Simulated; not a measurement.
# Ba (Im-3m) as a conductor: channels at the Fermi level

Is Ba (Im-3m) a good ballistic conductor?

Method: plane-wave DFT, PBE, PAW files; ballistic transport by layer matching (Landauer), zero bias.

### Step 1. Set-up

It takes space group Im-3m (No. 229, cubic). The conventional cell has a = 5.013 Å, b = 5.013 Å, c = 5.013 Å, α = 90.00°, β = 90.00°, γ = 90.00°. Nearest to Ba lie 8 Ba at 4.34 Å.

Coordinates:

```cif
data_structure
_symmetry_space_group_name_H-M 'P 1'
_symmetry_Int_Tables_number 1
_cell_length_a 4.3414
_cell_length_b 4.3414
_cell_length_c 4.3414
_cell_angle_alpha 109.471
_cell_angle_beta 109.471
_cell_angle_gamma 109.471
_cell_volume 62.99
loop_
_atom_site_label
_atom_site_type_symbol
_atom_site_fract_x
_atom_site_fract_y
_atom_site_fract_z
_atom_site_occupancy
Ba1 Ba 0.00000 0.00000 0.00000 1
```

### Step 2. Ground state

A single point of the primitive cell comes first: the pressure and the density of states show where the cell and the Fermi level stand, and the states by energy give velocity sums over the whole Fermi surface.

Input file input.yaml:

```yaml
crystal:
  lattice:
    - [-2.5065, 2.5065, 2.5065]
    - [2.5065, -2.5065, 2.5065]
    - [2.5065, 2.5065, -2.5065]
  atoms:
    - { symbol: Ba, position: [0.0, 0.0, 0.0] }
hamiltonian:
  xc: pbe
scf:
  occupations: { method: fermi_dirac, width: 0.05 }
kpoints:
  mp_grid: { grid: [12, 12, 12] }
output:
  states_by_energy: { minimum_broadening: 0.025 }
  dos: { projected: false, e_range: [-8, 6], de: 0.05 }
  forces: true
  stress: true
```

The run is started by

```console
$ dft run input.yaml --threads 4 --pin off --max-ram 14336MiB --backend cpu --events-out ev --progress --plain --runs-dir out
```

Numbers of over 12 decimals in the logs are rounded to 6 here.

The log of the run:

```text
Engine: dft, aarch64-unknown-linux-gnu
Pseudopotentials: kind: paw
Pseudopotential: Ba, paw, valence charge 10, recommended cutoff 420 eV (normal), Ba.paw
Functional definition: PBE
  parameter kappa = 0.804
  parameter beta = 0.066725
  exchange = pbe_x(kappa = kappa, mu = beta*pi^2/3)
  correlation = pbe_c(beta = beta)
Crystal: 1 atoms, lattice volume = 62.989 Å³
Basis set: ecut = 420 eV, 1253 PW (Γ), exchange–correlation on 60×60×60 points (8 copies of the dense FFT grid, shifted against one another)
Bands: 9, of which v1, the nominal top of the filled ones, is band 5 counted from 1 (4 counted from 0)
Symmetry: 48 space group operations
Space group: Im-3m (ITA 229), of the structure as read, at distance tolerance 4.0e-5 Å
k-points: 72 of 1728
Non-local potential: Ba, projectors of the file, l = 0: 3, l = 1: 2, l = 2: 2, l = 3: 2
PAW form: soft (Blöchl's): semilocal exchange-correlation on the pseudo side does not see the compensation charge
PAW one-centre angular grid: Ba, 194 points (default); XC on 64 Gauss nodes
Initial density: superposition of atomic densities (neutral atoms: chi_scale 0, normalization atom), corrected by the library's trained network
Initial wavefunctions: pseudopotential atomic-orbital guess
Functional: x = pbe(κ = 0.804, μ = 0.219515), c = pbe(β = 0.066725)
SCF iter   1: F=—  HF=-5949.544983 eV  |F-HF|=—  |Δ(HF+E_count)|=         —  Δρ=1.01e-3  dr2=9.87e-4  ethr=1.77e-3  ⟨swp⟩=8.0  Hψ=6526  notcnv=0
preconditioner: auto → Kerker (q_TF=auto, 2.008 Å⁻¹)  [metal: Δε(μ)=0.033 eV  Ē_g=2.780 eV  σ=0.050 eV  W_gap=0.16  n_scr=12 (ndim 8)  ℏωp=6.6 eV  f_vac=0.000  D(μ)=1.29/eV (n_scr^D=12)]
SCF iter   2: F=—  HF=-5949.545133 eV  |F-HF|=—  |Δ(HF+E_count)|=   1.50e-4  Δρ=6.96e-4  dr2=4.84e-4  ethr=9.87e-6  ⟨swp⟩=2.3  Hψ=1490  notcnv=0
SCF iter   3: F=—  HF=-5949.545138 eV  |F-HF|=—  |Δ(HF+E_count)|=   5.16e-6  Δρ=1.13e-4  dr2=9.56e-6  ethr=4.84e-6  ⟨swp⟩=2.9  Hψ=1008  notcnv=0
SCF iter   4: F=—  HF=-5949.545140 eV  |F-HF|=—  |Δ(HF+E_count)|=   1.94e-6  Δρ=5.53e-5  dr2=1.19e-6  ethr=9.56e-8  ⟨swp⟩=2.0  Hψ=996  notcnv=0
iter 5 did not close the SCF: its close was put off for the readings that it lacked (scf_convergence_deferred on its scf_iter line)
SCF iter   5: F=-5949.545141 eV  HF=-5949.545141 eV  |F-HF|=3.29e-8  |Δ(HF+E_count)|=   1.18e-6  Δρ=7.41e-6  dr2=3.77e-8  ethr=1.19e-8  ⟨swp⟩=2.9  Hψ=1038  notcnv=0
SCF iter   6: F=-5949.545141 eV  HF=-5949.545141 eV  |F-HF|=1.80e-9  |Δ(HF+E_count)|=   3.55e-8  Δρ=1.46e-6  dr2=1.73e-9  ethr=3.77e-10  ⟨swp⟩=3.1  Hψ=2510  notcnv=0
SCF 1 converged in 6 iterations: F = -5949.545141 eV  dr2 = 1.73e-9
  greatest PAW one-centre occupation: 0.959 electrons in one spin orbital (limit 2), on the Ba atom at site 0 (counted from 0), in its partial waves of l = 0
NSCF: frozen V_eff on 8 k-points
SCF converged after 6 iterations
Free energy (F): -5949.545141 eV
Harris-Foulkes:  -5949.545141 eV  (|F-HF|=1.80e-9)
Internal energy: -5949.534548 eV  (E = F + TS)
E sigma→0 (E₀):  -5949.539845 eV
Entropy (-TS):   -0.010593 eV (-10.593 meV/atom)
Fermi energy:    5.832745 eV
--- Per-component energies (eV) ---
  E_band       = -84.883892
  E_kinetic    = 166.388476
  E_local      = -376.990743  (includes V_loc(G=0)·N_el)
  E_nonlocal   = 57.096341
  E_hartree    = 118.978103
  E_xc         = -166.502503
  E_vxc        = -133.566705  (∫ρ·V_xc dr)
  E_paw        = -5225.826468  (= ΣΔE_a)
  E_vpaw       = -35.767506  (= ΣTr[D̂ρ^β])
  E_aug_tail   = -0.000002  (compensation charges beyond the density's cutoff)
  E_ewald      = -522.677753
  E_smearing   = -0.010593  (= −TS)
  E_closure    = 0.000000  (closes the sum)
  Σ components = -5949.545141   (vs F -5949.545141, Δ=0.00e0)
--- Forces (eV/Å), atoms counted from 1 ---
  atom   1  Ba     0.00000000    -0.00000000    -0.00000000
  max |Σ_I F_I| component: 2.05e-32 eV/Å
--- Stress (GPa, compression-positive) ---
        0.038891      -0.000000       0.000000
       -0.000000       0.038891       0.000000
        0.000000       0.000000       0.038891
  P = ⅓ Tr σ = 0.0389 GPa (0.389 kbar)
--- Band table (eV; the first three rows and the last of 72) ---
  k-point 0: bands = ["-23.0314", "-7.9828", "-7.9828", "-7.9828", "3.0947", "7.6737", "7.6737", "7.6737", "9.0741"]
  k-point 1: bands = ["-23.0286", "-8.0160", "-7.9930", "-7.9830", "3.2246", "7.5603", "7.6064", "7.7987", "8.8673"]
  k-point 2: bands = ["-23.0207", "-8.1046", "-8.0206", "-7.9836", "3.5888", "7.2944", "7.3352", "8.1668", "8.7022"]
  k-point 71: bands = ["-22.9559", "-8.3023", "-8.3023", "-8.3023", "5.2970", "5.2970", "9.8619", "9.8619", "9.8619"]
```

Run time: 18 s. Hardware: 4 threads of Arm Neoverse V1, shared host; peak memory 0.7 GiB; 71 s of CPU time.

Reading the cycles: dr2 is the Hartree energy of the density residual (eV), the measure of convergence; HF is the Harris–Foulkes estimate of the energy, which meets the free energy F at convergence.

This step gave:

| Quantity | Value |
| --- | --- |
| free energy | -5949.5451 eV |
| energy at zero smearing | -5949.5398 eV |
| Fermi energy | 5.833 eV |
| pressure | 0.03889 GPa |

The density of states has structure finer than the step of the table below, so its rows give means over 0.25 eV, whole bins alone (the curve runs from -8 to 1.25 eV). Peaks (eV: height): -0.250: 2.73, 0.500: 4.35, 0.700: 4.46, 0.950: 4.10.

Cut short of the highest computed levels, where the bands run out. Density of states against energy, zero at the Fermi level; means over each step:

```csv
energy (eV),density of states (states/eV a cell)
-3.00,0
-2.75,0.0119
-2.50,0.101
-2.25,0.169
-2.00,0.234
-1.75,0.303
-1.50,0.394
-1.25,0.526
-1.00,0.809
-0.75,1.33
-0.50,1.49
-0.25,2.10
0.00,1.17
0.25,0.856
0.50,2.76
0.75,4.11
1.00,3.48
```

The pressure of 0.039 GPa shows that this functional would expand the cell, by an amount that the stiffness sets; the lattice is kept as given.

### Step 3. Current along the normal of (100)

The cell is set up so that its first two vectors span the (100) plane. A perfect crystal passes every channel, so the count of right-moving states at the Fermi level is the result. The mesh across the current, 14×14, is finer than the density's, because channels open and close sharply across the zone. Energies from -0.27 to 0.27 eV in steps of 0.036 eV cover the slope of the Fermi function at 300 K, so the program can form a conductance.

System of this step: Ba. The structure is cubic, space group Im-3m (No. 229). The conventional cell has a = 5.013 Å, b = 5.013 Å, c = 5.013 Å, α = 90.00°, β = 90.00°, γ = 90.00°. Nearest to Ba lie 8 Ba at 4.34 Å. built on the (1 0 0) plane.

Input file input.yaml:

```yaml
crystal:
  lattice:
    - [5.013, 0.0, 0.0]
    - [0.0, 5.013, 0.0]
    - [0.0, 0.0, 5.013]
  atoms:
    - { symbol: Ba, position: [0.0, 0.0, 0.0] }
    - { symbol: Ba, position: [0.5, 0.5, 0.5] }
hamiltonian:
  xc: pbe
scf:
  occupations: { method: fermi_dirac, width: 0.05 }
kpoints:
  mp_grid: { grid: [8, 8, 8] }
output:
  transmission:
    leads: [[0, 0]]
    kmesh: [14, 14]
    e_range: [-0.27, 0.27]
    de: 0.036
```

The log of the run:

```text
[...]
Crystal: 2 atoms, lattice volume = 125.978 Å³
Basis set: ecut = 420 eV, 2517 PW (Γ)
Bands: 14, of which v1, the nominal top of the filled ones, is band 10 counted from 1 (9 counted from 0)
Symmetry: 96 space group operations
[...]
k-points: 35 of 512
[...]
SCF iter   1: F=—  HF=-11899.093909 eV  |F-HF|=—  |Δ(HF+E_count)|=         —  Δρ=9.74e-4  dr2=1.89e-3  ethr=1.77e-3  ⟨swp⟩=6.4  Hψ=3245  notcnv=0
[...]
SCF iter   6: F=-11899.093992 eV  HF=-11899.093992 eV  |F-HF|=1.78e-9  |Δ(HF+E_count)|=   4.43e-8  Δρ=2.06e-6  dr2=2.50e-9  ethr=3.03e-10  ⟨swp⟩=1.6  Hψ=1643  notcnv=0
SCF 1 converged in 6 iterations: F = -11899.093992 eV  dr2 = 2.50e-9
[...]
transmission: 28 of 252 steps passed
transmission: 56 of 252 steps passed
[...]
transmission: 252 of 252 steps passed
SCF converged after 6 iterations
Free energy (F): -11899.093992 eV
[...]
Internal energy: -11899.076031 eV  (E = F + TS)
E sigma→0 (E₀):  -11899.085012 eV
Entropy (-TS):   -0.017960 eV (-8.980 meV/atom)
Fermi energy:    5.821358 eV
[...]
--- Band table (eV; the first three rows and the last of 35) ---
  k-point 0: bands = [... 6 lower, -7.9832, -7.9832, 3.0949, 5.2968, 5.2968, 7.6740, 7.6740, 7.6740]
  k-point 1: bands = [... 6 lower, -7.9948, -7.9948, 3.2413, 5.3769, 5.3901, 7.6193, 7.6193, 7.7409]
  k-point 2: bands = [... 6 lower, -8.0281, -8.0281, 3.6556, 5.5553, 5.6158, 7.5271, 7.5271, 7.9394]
  k-point 34: bands = [... 6 lower, -8.2145, -8.2145, 6.3617, 6.3617, 6.3617, 6.3617, 6.3617, 6.3617]
--- Transmission ---
  basis      : 221 plane waves across, 7 finite elements along
  points     : 36, standing for a mesh of 14 x 14
  filling    : by the input's occupations and mesh, since the crystals that have channels conduct as metals do. If one of these is a semiconductor, that mesh has misplaced its level
  energies   : 16 from -0.270000 to 0.270000 eV about the Fermi level, 0.036000 eV apart; the leads are filled to 0.000000 eV, and channels, transmission and decay are at 0.018000 eV
  crystal 0  : Ba2, at the sites [0, 0], period 5.0130 Å: whole cells are its period
    offset         : up to 0.0000 Å between an atom of the period and one for which it stands
    filled         : 1.5 meV over the level at which it is neutral
    channels       : 8.520408e-1 a spin
    conductance    : 2.7877e14 S/m² at 300 K; may be off by some 0.0 % by where its bands' edges are placed, 16.5 % from the k-mesh, 0.3 % from the distance to neutral
    slowest decay  : 0.0484 /Å at (0.3571, 0.2143)
```

It took 2.6 min on 4 threads; peak memory 0.75 GiB.

This step gave:

```yaml
free_energy: -11899.0940 eV
energy_at_zero_smearing: -11899.0850 eV
fermi_energy: 5.821 eV
cell_area: 25.13 Å²
ballistic_conductance_of_the_lead: 2.79e14 S/m²
estimated_errors_of_the_lead_s_conductance: 0, 16.5, 0.3 % (band edges, k-mesh, distance from neutral)
lead_conductance_per_cell: 0.9042 G₀
```

Per spin. Open channels, zone mean, lead against energy, zero at the Fermi level:

```csv
energy (eV),"open channels, zone mean, lead"
-0.270,1.56
-0.234,1.48
-0.198,1.46
-0.162,1.42
-0.126,1.10
-0.090,1.12
-0.054,1.08
-0.018,0.872
0.018,0.852
0.054,0.852
0.090,0.770
0.126,0.75
0.162,0.709
0.198,0.628
0.234,0.628
0.270,0.628
```

Open channels over k1 and k2. At -0.0180 eV from the Fermi level (the log's summary may quote the solved energy on the other side of it).

Values, 14 rows by 14 columns:
```
2.00 2.00 2.00 0.00 0.00 0.00 0.00 0.00 0.00 0.00 0.00 0.00 2.00 2.00
2.00 2.00 2.00 2.00 2.00 0.00 0.00 0.00 0.00 0.00 2.00 2.00 2.00 2.00
0.00 0.00 2.00 2.00 2.00 0.00 1.00 1.00 1.00 0.00 2.00 2.00 2.00 0.00
0.00 0.00 2.00 2.00 2.00 1.00 1.00 1.00 1.00 1.00 2.00 2.00 2.00 0.00
0.00 0.00 0.00 0.00 1.00 1.00 1.00 1.00 1.00 1.00 1.00 0.00 0.00 0.00
0.00 0.00 0.00 1.00 1.00 1.00 1.00 1.00 1.00 1.00 1.00 1.00 0.00 0.00
0.00 0.00 0.00 1.00 1.00 1.00 1.00 1.00 1.00 1.00 1.00 1.00 0.00 0.00
0.00 0.00 0.00 1.00 1.00 1.00 1.00 1.00 1.00 1.00 1.00 1.00 0.00 0.00
0.00 0.00 0.00 0.00 1.00 1.00 1.00 1.00 1.00 1.00 1.00 0.00 0.00 0.00
0.00 0.00 2.00 2.00 2.00 1.00 1.00 1.00 1.00 1.00 2.00 2.00 2.00 0.00
0.00 0.00 2.00 2.00 2.00 0.00 1.00 1.00 1.00 0.00 2.00 2.00 2.00 0.00
2.00 2.00 2.00 2.00 2.00 0.00 0.00 0.00 0.00 0.00 2.00 2.00 2.00 2.00
2.00 2.00 2.00 0.00 0.00 0.00 0.00 0.00 0.00 0.00 0.00 0.00 2.00 2.00
2.00 2.00 2.00 0.00 0.00 0.00 0.00 0.00 0.00 0.00 0.00 0.00 2.00 2.00
```
Columns: k1 (b1) from -0.5 to 0.429; rows upwards: k2 (b2) from -0.5 to 0.429.

K parallel (0, 0); listed up to 1.5 Å⁻¹. Table of Im kz of the slowest decaying states by energy, zero at the Fermi level:

```csv
energy (eV),decay 1 (Å⁻¹),decay 2 (Å⁻¹),decay 3 (Å⁻¹),decay 4 (Å⁻¹)
-0.270,0.668,0.852,0.857,-
-0.234,0.0451,0.663,0.846,0.853
-0.198,0.0784,0.658,0.839,0.848
-0.162,0.0999,0.652,0.832,0.844
-0.126,0.116,0.647,0.824,0.839
-0.090,0.130,0.641,0.817,0.835
-0.054,0.142,0.636,0.810,0.830
-0.018,0.152,0.630,0.803,0.826
0.018,0.161,0.625,0.795,0.821
0.054,0.169,0.619,0.788,0.816
0.090,0.176,0.613,0.780,0.812
0.126,0.182,0.607,0.773,0.807
0.162,0.188,0.601,0.765,0.802
0.198,0.194,0.595,0.757,0.798
0.234,0.199,0.589,0.749,0.793
0.270,0.203,0.583,0.741,0.788
```

The program's largest error estimate for it is 16 %, from the k-mesh.

By hand: G/A = G0 N/A = 7.748×10⁻⁵ S × 0.9042 / 25.13×10⁻²⁰ m² = 0.279×10¹⁵ S/m², with N the thermal mean of the channels per spin.

### Step 4. Current along the normal of (110)

The cell is set up so that its first two vectors span the (110) plane. A perfect crystal passes every channel, so the count of right-moving states at the Fermi level is the result.

This run holds the same structure in another cell (a 5.013 → 4.341 Å, b 5.013 → 4.341 Å, c 5.013 → 7.089 Å, γ 90.0 → 109.5°).

Input file input.yaml:

```yaml
crystal:
  lattice:
    - [4.3413853492, 0.0, 0.0]
    - [-1.4471284497, 4.0930973602, 0.0]
    - [0.0, 0.0, 7.0894525882]
  atoms:
    - { symbol: Ba, position: [0.0, 0.0, 0.0] }
    - { symbol: Ba, position: [0.5, 0.5, 0.5] }
hamiltonian:
  xc: pbe
scf:
  occupations: { method: fermi_dirac, width: 0.05 }
kpoints:
  mp_grid: { grid: [10, 10, 6] }
output:
  transmission:
    leads: [[0, 0]]
    kmesh: [18, 18]
    e_range: [-0.27, 0.27]
    de: 0.036
```

The log of the run:

```text
[...]
Crystal: 2 atoms, lattice volume = 125.978 Å³
Basis set: ecut = 420 eV, 2485 PW (Γ)
Bands: 14, of which v1, the nominal top of the filled ones, is band 10 counted from 1 (9 counted from 0)
Symmetry: 16 space group operations
[...]
k-points: 124 of 600
[...]
SCF iter   1: F=—  HF=-11899.090450 eV  |F-HF|=—  |Δ(HF+E_count)|=         —  Δρ=9.99e-4  dr2=1.91e-3  ethr=1.77e-3  ⟨swp⟩=6.6  Hψ=11690  notcnv=0
[...]
SCF iter   6: F=-11899.090444 eV  HF=-11899.090444 eV  |F-HF|=2.73e-9  |Δ(HF+E_count)|=   3.45e-8  Δρ=2.40e-6  dr2=3.63e-9  ethr=3.16e-10  ⟨swp⟩=1.8  Hψ=6146  notcnv=0
SCF 1 converged in 6 iterations: F = -11899.090444 eV  dr2 = 3.63e-9
[...]
transmission: 90 of 819 steps passed
transmission: 171 of 819 steps passed
[...]
transmission: 819 of 819 steps passed
SCF converged after 6 iterations
Free energy (F): -11899.090444 eV
[...]
Internal energy: -11899.069557 eV  (E = F + TS)
E sigma→0 (E₀):  -11899.080001 eV
Entropy (-TS):   -0.020887 eV (-10.443 meV/atom)
Fermi energy:    5.823492 eV
[...]
--- Band table (eV; the first three rows and the last of 124) ---
  k-point 0: bands = [... 6 lower, -7.9823, -7.9823, 3.0946, 4.9515, 6.5342, 7.0694, 7.6734, 7.6735]
  k-point 1: bands = [... 6 lower, -7.9853, -7.9825, 3.2245, 4.8854, 6.5894, 6.9139, 7.5602, 7.6063]
  k-point 2: bands = [... 6 lower, -7.9847, -7.9831, 3.5887, 4.6036, 6.7499, 6.7825, 7.2943, 7.3352]
  k-point 123: bands = [... 6 lower, -8.1481, -8.1481, 5.6063, 5.6063, 6.0062, 6.0062, 7.6107, 7.6107]
--- Transmission ---
  basis      : 159 plane waves across, 9 finite elements along
  points     : 91, standing for a mesh of 18 x 18
[...]
crystal 0  : Ba2, at the sites [0, 0], period 7.0895 Å: whole cells are its period
[...]
filled         : 0.1 meV over the level at which it is neutral
    channels       : 6.635802e-1 a spin
[...]
slowest decay  : 0.0328 /Å at (0.3889, 0.0556)
```

Elapsed: 3.2 min, on 4 threads; peak memory 0.57 GiB.

Numbers from this step:

```yaml
free_energy: -11899.0904 eV
energy_at_zero_smearing: -11899.0800 eV
fermi_energy: 5.823 eV
cell_area: 17.77 Å²
ballistic_conductance_of_the_lead: 2.90e14 S/m²
estimated_errors_of_the_lead_s_conductance: 0, 10.6, 0 % (band edges, k-mesh, distance from neutral)
lead_conductance_per_cell: 0.6657 G₀
```

Per spin. Table of open channels, zone mean, lead by energy, zero at the Fermi level:

```csv
energy (eV),"open channels, zone mean, lead"
-0.270,1.02
-0.234,1.03
-0.198,1.05
-0.162,0.873
-0.126,0.849
-0.090,0.762
-0.054,0.701
-0.018,0.651
0.018,0.664
0.054,0.639
0.090,0.565
0.126,0.540
0.162,0.515
0.198,0.491
0.234,0.454
0.270,0.478
```

Open channels over k1 and k2. At -0.0180 eV from the Fermi level (the log's summary may quote the solved energy on the other side of it).

Values, 12 rows by 16 columns, each cell a mean:
```
1.00 1.00 1.00 1.00 0.44 0.67 1.00 0.41 0.33 0.33 0.33 0.33 0.70 2.33 3.00 1.81
1.00 1.00 1.00 1.00 0.44 0.67 1.00 1.00 1.00 1.00 1.00 1.00 1.00 1.44 2.70 3.00
0.67 0.67 0.67 0.37 0.00 0.00 0.00 0.00 0.67 0.74 1.00 1.00 1.00 1.00 1.00 0.70
0.07 0.67 0.67 0.37 0.00 0.00 0.00 0.00 0.00 0.07 0.56 1.00 1.00 1.00 1.00 0.11
0.07 0.74 1.00 0.56 0.00 0.00 0.00 0.00 0.00 0.00 0.00 0.30 0.85 1.00 1.00 0.11
0.00 0.22 1.00 0.85 0.30 0.00 0.00 0.00 0.00 0.00 0.00 0.00 0.56 1.00 1.00 0.11
0.00 0.22 1.00 1.00 0.63 0.11 0.00 0.00 0.00 0.00 0.00 0.00 0.00 0.67 1.00 0.41
0.00 0.22 1.00 1.00 1.00 0.78 0.15 0.00 0.00 0.00 0.00 0.00 0.00 0.67 1.00 1.00
0.33 0.48 1.00 1.00 1.00 1.00 1.00 0.41 0.30 0.00 0.00 0.00 0.00 0.22 0.33 0.33
1.15 2.33 1.89 1.00 1.00 1.00 1.00 1.00 0.96 0.67 0.67 0.37 0.37 0.89 1.00 1.00
1.15 2.48 3.00 2.11 0.81 0.67 0.67 0.67 0.67 0.74 1.00 0.56 0.56 1.00 1.00 1.00
1.00 1.15 1.67 1.37 0.44 0.00 0.00 0.00 0.00 0.07 0.33 0.19 0.56 1.00 1.00 1.00
```
Columns: k1 (b1) from -0.5 to 0.444; rows upwards: k2 (b2) from -0.5 to 0.444.

K parallel (0, 0); listed up to 1.5 Å⁻¹. Im kz of the slowest decaying states against energy, zero at the Fermi level:

```csv
energy (eV),decay 1 (Å⁻¹),decay 2 (Å⁻¹),decay 3 (Å⁻¹),decay 4 (Å⁻¹)
-0.270,0.272,0.585,0.594,0.892
-0.234,0.271,0.580,0.584,0.886
-0.198,0.270,0.573,0.576,0.880
-0.162,0.269,0.562,0.571,0.874
-0.126,0.268,0.551,0.566,0.868
-0.090,0.266,0.540,0.561,0.862
-0.054,0.264,0.528,0.556,0.856
-0.018,0.262,0.516,0.551,0.850
0.018,0.260,0.504,0.546,0.844
0.054,0.258,0.492,0.541,0.837
0.090,0.255,0.479,0.536,0.831
0.126,0.252,0.465,0.531,0.825
0.162,0.249,0.451,0.526,0.818
0.198,0.245,0.437,0.520,0.812
0.234,0.242,0.422,0.515,0.805
0.270,0.238,0.406,0.510,0.799
```

The ballistic conductance of the lead is 2.9e14 S/m², 4.1 % over the 2.8e14 S/m² of the last finished run, within the error estimates, leads' steps apart, of 16 and 11 %.

[end of part 1 of 2]

[Logs are printed without paths, hosts, clocks, repeated set-up lines and the standing remarks that a program may print on its own settings, such as how far it seeks lower states.]

[Hosts, paths, dates, database ids (printed as entryN), source tags and the programs' standing remarks are cut or masked in the printed files.]
